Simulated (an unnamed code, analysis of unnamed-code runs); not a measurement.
# Preparing LiF (Fm-3m) as a host crystal, part 2 of 2

Aim: the runs on the perfect crystal LiF (Fm-3m) that a defect calculation needs first.

unnamed code; plane-wave PAW DFT, LDA; relaxation of the host's cell and atoms (the session's first sound run).

So far. Step 3 (Dielectric tensors of the host): The electronic dielectric tensor is isotropic, 2.11. The static dielectric tensor is isotropic, 7.43.

The structure was built from a prototype and need not be the compound's stable phase.

## Step 4: Primitive cell on a dense mesh

A dense mesh gives the host's converged energy, against which the supercell's sampling is tested.

This step: plane-wave PAW DFT, LDA; single point of the host's primitive cell on a dense mesh (unnamed code).

Contents of dense/input.yaml:

```yaml
crystal:
  lattice:
    - [0.0, 1.9544421189, 1.9544421189]
    - [1.9544421189, 0.0, 1.9544421189]
    - [1.9544421189, 1.9544421189, 0.0]
  atoms:
    - { symbol: Li, position: [0.0, 0.0, 0.0] }
    - { symbol: F, position: [0.5, 0.5, 0.5] }
basis:
  ecutwfc: 420
  xc_grid: 2
hamiltonian:
  xc: lda
kpoints:
  mp_grid: { grid: [12, 12, 12] }
scf:
  occupations: { method: fermi_dirac, width: 0.01 }
  max_iter: 80
```

Command:

```
$ dft run input.yaml --threads 4 --pin off --max-ram 7536MiB --backend cpu --events-out ev --progress --plain --runs-dir out
```

Numbers of over 12 decimals in the logs are rounded to 6 here.

The log of the run:

```text
[...]
Crystal: 2 atoms, lattice volume = 14.931 Å³
Basis set: ecut = 420 eV, 283 PW (Γ), exchange–correlation on 40×40×40 points (8 copies of the dense FFT grid, shifted against one another)
Bands: 9, of which v1, the nominal top of the filled ones, is band 5 counted from 1 (4 counted from 0)
Symmetry: 48 space group operations
[...]
k-points: 72 of 1728
[...]
SCF iter   1: F=—  HF=-998.718435 eV  |F-HF|=—  |Δ(HF+E_count)|=         —  Δρ=2.24e-2  dr2=5.00e-2  ethr=1.77e-3  ⟨swp⟩=5.2  Hψ=4049  notcnv=0
[...]
SCF iter   6: F=-998.696943 eV  HF=-998.696943 eV  |F-HF|=2.98e-10  |Δ(HF+E_count)|=   1.36e-7  Δρ=2.13e-6  dr2=3.93e-10  ethr=1.00e-9  ⟨swp⟩=2.1  Hψ=1301  notcnv=0
SCF 1 converged in 6 iterations: F = -998.696943 eV  dr2 = 3.93e-10
[...]
SCF converged after 6 iterations
Free energy (F): -998.696943 eV
[...]
Internal energy: -998.696943 eV  (E = F + TS)
E sigma→0 (E₀):  -998.696943 eV
Fermi energy:    6.214166 eV
[...]
```

Elapsed: 0.26 s, on 4 threads of Arm Neoverse V2, shared host; peak memory 0.23 GiB.

## Step 5: Self-consistent run

This step: plane-wave PAW DFT, LDA; single point of the defect-free supercell, a test of its k-points (unnamed code).

System of this step: LiF (Fm-3m). The cell holds 64 atoms: 32 Li and 32 F. Its edges and angles: a = 7.818 Å, b = 7.818 Å, c = 7.818 Å, α = 90.0°, β = 90.0°, γ = 90.0°.

Contents of pristine.sampling/input.yaml:

```yaml
crystal:
  lattice:
    - [7.8177684755, 0.0, 0.0]
    - [0.0, 7.8177684755, 0.0]
    - [0.0, 0.0, 7.8177684755]
  atoms:
    - { symbol: Li, position: [0.0, 0.0, 0.0] }
    - { symbol: Li, position: [0.0, 0.25, 0.25] }
    - { symbol: Li, position: [0.25, 0.0, 0.25] }
    - { symbol: Li, position: [0.25, 0.25, 0.0] }
    - { symbol: F, position: [0.0, 0.0, 0.25] }
    - { symbol: F, position: [0.0, 0.25, 0.0] }
    - { symbol: F, position: [0.25, 0.0, 0.0] }
    - { symbol: F, position: [0.25, 0.25, 0.25] }
    - { symbol: Li, position: [0.0, 0.0, 0.5] }
    - { symbol: Li, position: [0.0, 0.25, 0.75] }
    - { symbol: Li, position: [0.25, 0.0, 0.75] }
    - { symbol: Li, position: [0.25, 0.25, 0.5] }
    - { symbol: F, position: [0.0, 0.0, 0.75] }
    - { symbol: F, position: [0.0, 0.25, 0.5] }
    - { symbol: F, position: [0.25, 0.0, 0.5] }
    - { symbol: F, position: [0.25, 0.25, 0.75] }
    - { symbol: Li, position: [0.0, 0.5, 0.0] }
    - { symbol: Li, position: [0.0, 0.75, 0.25] }
    - { symbol: Li, position: [0.25, 0.5, 0.25] }
    - { symbol: Li, position: [0.25, 0.75, 0.0] }
    - { symbol: F, position: [0.0, 0.5, 0.25] }
    - { symbol: F, position: [0.0, 0.75, 0.0] }
    - { symbol: F, position: [0.25, 0.5, 0.0] }
    - { symbol: F, position: [0.25, 0.75, 0.25] }
    - { symbol: Li, position: [0.0, 0.5, 0.5] }
    - { symbol: Li, position: [0.0, 0.75, 0.75] }
    - { symbol: Li, position: [0.25, 0.5, 0.75] }
    - { symbol: Li, position: [0.25, 0.75, 0.5] }
    - { symbol: F, position: [0.0, 0.5, 0.75] }
    - { symbol: F, position: [0.0, 0.75, 0.5] }
    - { symbol: F, position: [0.25, 0.5, 0.5] }
    - { symbol: F, position: [0.25, 0.75, 0.75] }
    - { symbol: Li, position: [0.5, 0.0, 0.0] }
    - { symbol: Li, position: [0.5, 0.25, 0.25] }
    - { symbol: Li, position: [0.75, 0.0, 0.25] }
    - { symbol: Li, position: [0.75, 0.25, 0.0] }
    - { symbol: F, position: [0.5, 0.0, 0.25] }
    - { symbol: F, position: [0.5, 0.25, 0.0] }
    - { symbol: F, position: [0.75, 0.0, 0.0] }
    - { symbol: F, position: [0.75, 0.25, 0.25] }
    - { symbol: Li, position: [0.5, 0.0, 0.5] }
    - { symbol: Li, position: [0.5, 0.25, 0.75] }
    - { symbol: Li, position: [0.75, 0.0, 0.75] }
    - { symbol: Li, position: [0.75, 0.25, 0.5] }
    - { symbol: F, position: [0.5, 0.0, 0.75] }
    - { symbol: F, position: [0.5, 0.25, 0.5] }
    - { symbol: F, position: [0.75, 0.0, 0.5] }
    - { symbol: F, position: [0.75, 0.25, 0.75] }
    - { symbol: Li, position: [0.5, 0.5, 0.0] }
    - { symbol: Li, position: [0.5, 0.75, 0.25] }
    - { symbol: Li, position: [0.75, 0.5, 0.25] }
    - { symbol: Li, position: [0.75, 0.75, 0.0] }
    - { symbol: F, position: [0.5, 0.5, 0.25] }
    - { symbol: F, position: [0.5, 0.75, 0.0] }
    - { symbol: F, position: [0.75, 0.5, 0.0] }
    - { symbol: F, position: [0.75, 0.75, 0.25] }
    - { symbol: Li, position: [0.5, 0.5, 0.5] }
    - { symbol: Li, position: [0.5, 0.75, 0.75] }
    - { symbol: Li, position: [0.75, 0.5, 0.75] }
    - { symbol: Li, position: [0.75, 0.75, 0.5] }
    - { symbol: F, position: [0.5, 0.5, 0.75] }
    - { symbol: F, position: [0.5, 0.75, 0.5] }
    - { symbol: F, position: [0.75, 0.5, 0.5] }
    - { symbol: F, position: [0.75, 0.75, 0.75] }
basis:
  ecutwfc: 420
  xc_grid: 2
hamiltonian:
  xc: lda
kpoints:
  mp_grid: { grid: [1, 1, 1] }
scf:
  occupations: { method: fermi_dirac, width: 0.01 }
  max_iter: 80
```

The log of the run:

```text
[...]
Crystal: 64 atoms, lattice volume = 477.802 Å³
Basis set: ecut = 420 eV, 9315 PW (Γ), exchange–correlation on 108×108×108 points (8 copies of the dense FFT grid, shifted against one another)
Bands: 224, of which v1, the nominal top of the filled ones, is band 160 counted from 1 (159 counted from 0)
Symmetry: 1536 space group operations
[...]
k-points: 1
[...]
SCF iter   1: F=—  HF=-31958.590242 eV  |F-HF|=—  |Δ(HF+E_count)|=         —  Δρ=2.23e-2  dr2=1.58e0  ethr=1.77e-3  ⟨swp⟩=6.0  Hψ=894  notcnv=0  defer=3
[...]
SCF iter   3: F=—  HF=-31957.952099 eV  |F-HF|=—  |Δ(HF+E_count)|=   3.43e-2  Δρ=2.19e-3  dr2=1.10e-2  ethr=1.15e-5  ⟨swp⟩=2.0  Hψ=330  notcnv=0  defer=21
automatic band count: iteration 3 solves 186 bands in place of 224: the levels show a gap, and the empty bands left out lie too high to hold charge; the band table lists the bands solved (type scf.n_extra_bands for more)
SCF iter   4: F=—  HF=-31957.945952 eV  |F-HF|=—  |Δ(HF+E_count)|=   6.15e-3  Δρ=3.51e-4  dr2=3.25e-4  ethr=3.44e-6  ⟨swp⟩=2.0  Hψ=326  notcnv=0  defer=21
[...]
SCF iter   6: F=-31957.946896 eV  HF=-31957.946896 eV  |F-HF|=2.34e-8  |Δ(HF+E_count)|=   3.47e-8  Δρ=3.71e-6  dr2=2.71e-8  ethr=1.49e-10  ⟨swp⟩=3.0  Hψ=378  notcnv=0
SCF 1 converged in 6 iterations: F = -31957.946896 eV  dr2 = 2.71e-8
[...]
SCF converged after 6 iterations
Free energy (F): -31957.946896 eV
[...]
Internal energy: -31957.946896 eV  (E = F + TS)
E sigma→0 (E₀):  -31957.946896 eV
Fermi energy:    6.212604 eV
[...]
```

Wall time 1.6 s (4 threads); peak memory 0.53 GiB.

Numbers from this step:

```
energy over dense mesh : 0.005551 eV/atom
```

## Step 6: Results

```yaml
primitive_cell_vectors_lengths: 2.764, 2.764, 2.764 Å
electronic_dielectric_constant: 2.11
static_dielectric_constant: 7.43
gap_on_the_k_mesh_of_the_response_run_pbesol: 9.75 eV
energy_an_atom_at_the_zone_centre_alone_less_that_on_the_dense_mesh: 0.006 eV
```

Step 2: The cell shrank by 7.2 % in volume. The k-mesh can miss the band edges, so this gap is an upper bound at this level. All at zero temperature.

[Logs are printed without paths, hosts, clocks, repeated set-up lines and the standing remarks that a program may print on its own settings, such as how far it seeks lower states.]

[Hosts, paths, dates, database ids (printed as entryN), source tags and the programs' standing remarks are cut or masked in the printed files.]

[Runs of the host that timed out are not shown.]

[For some hosts the program warned that the k-mesh of the response run may be too coarse for force constants and the static dielectric constant; such warnings are not always shown.]
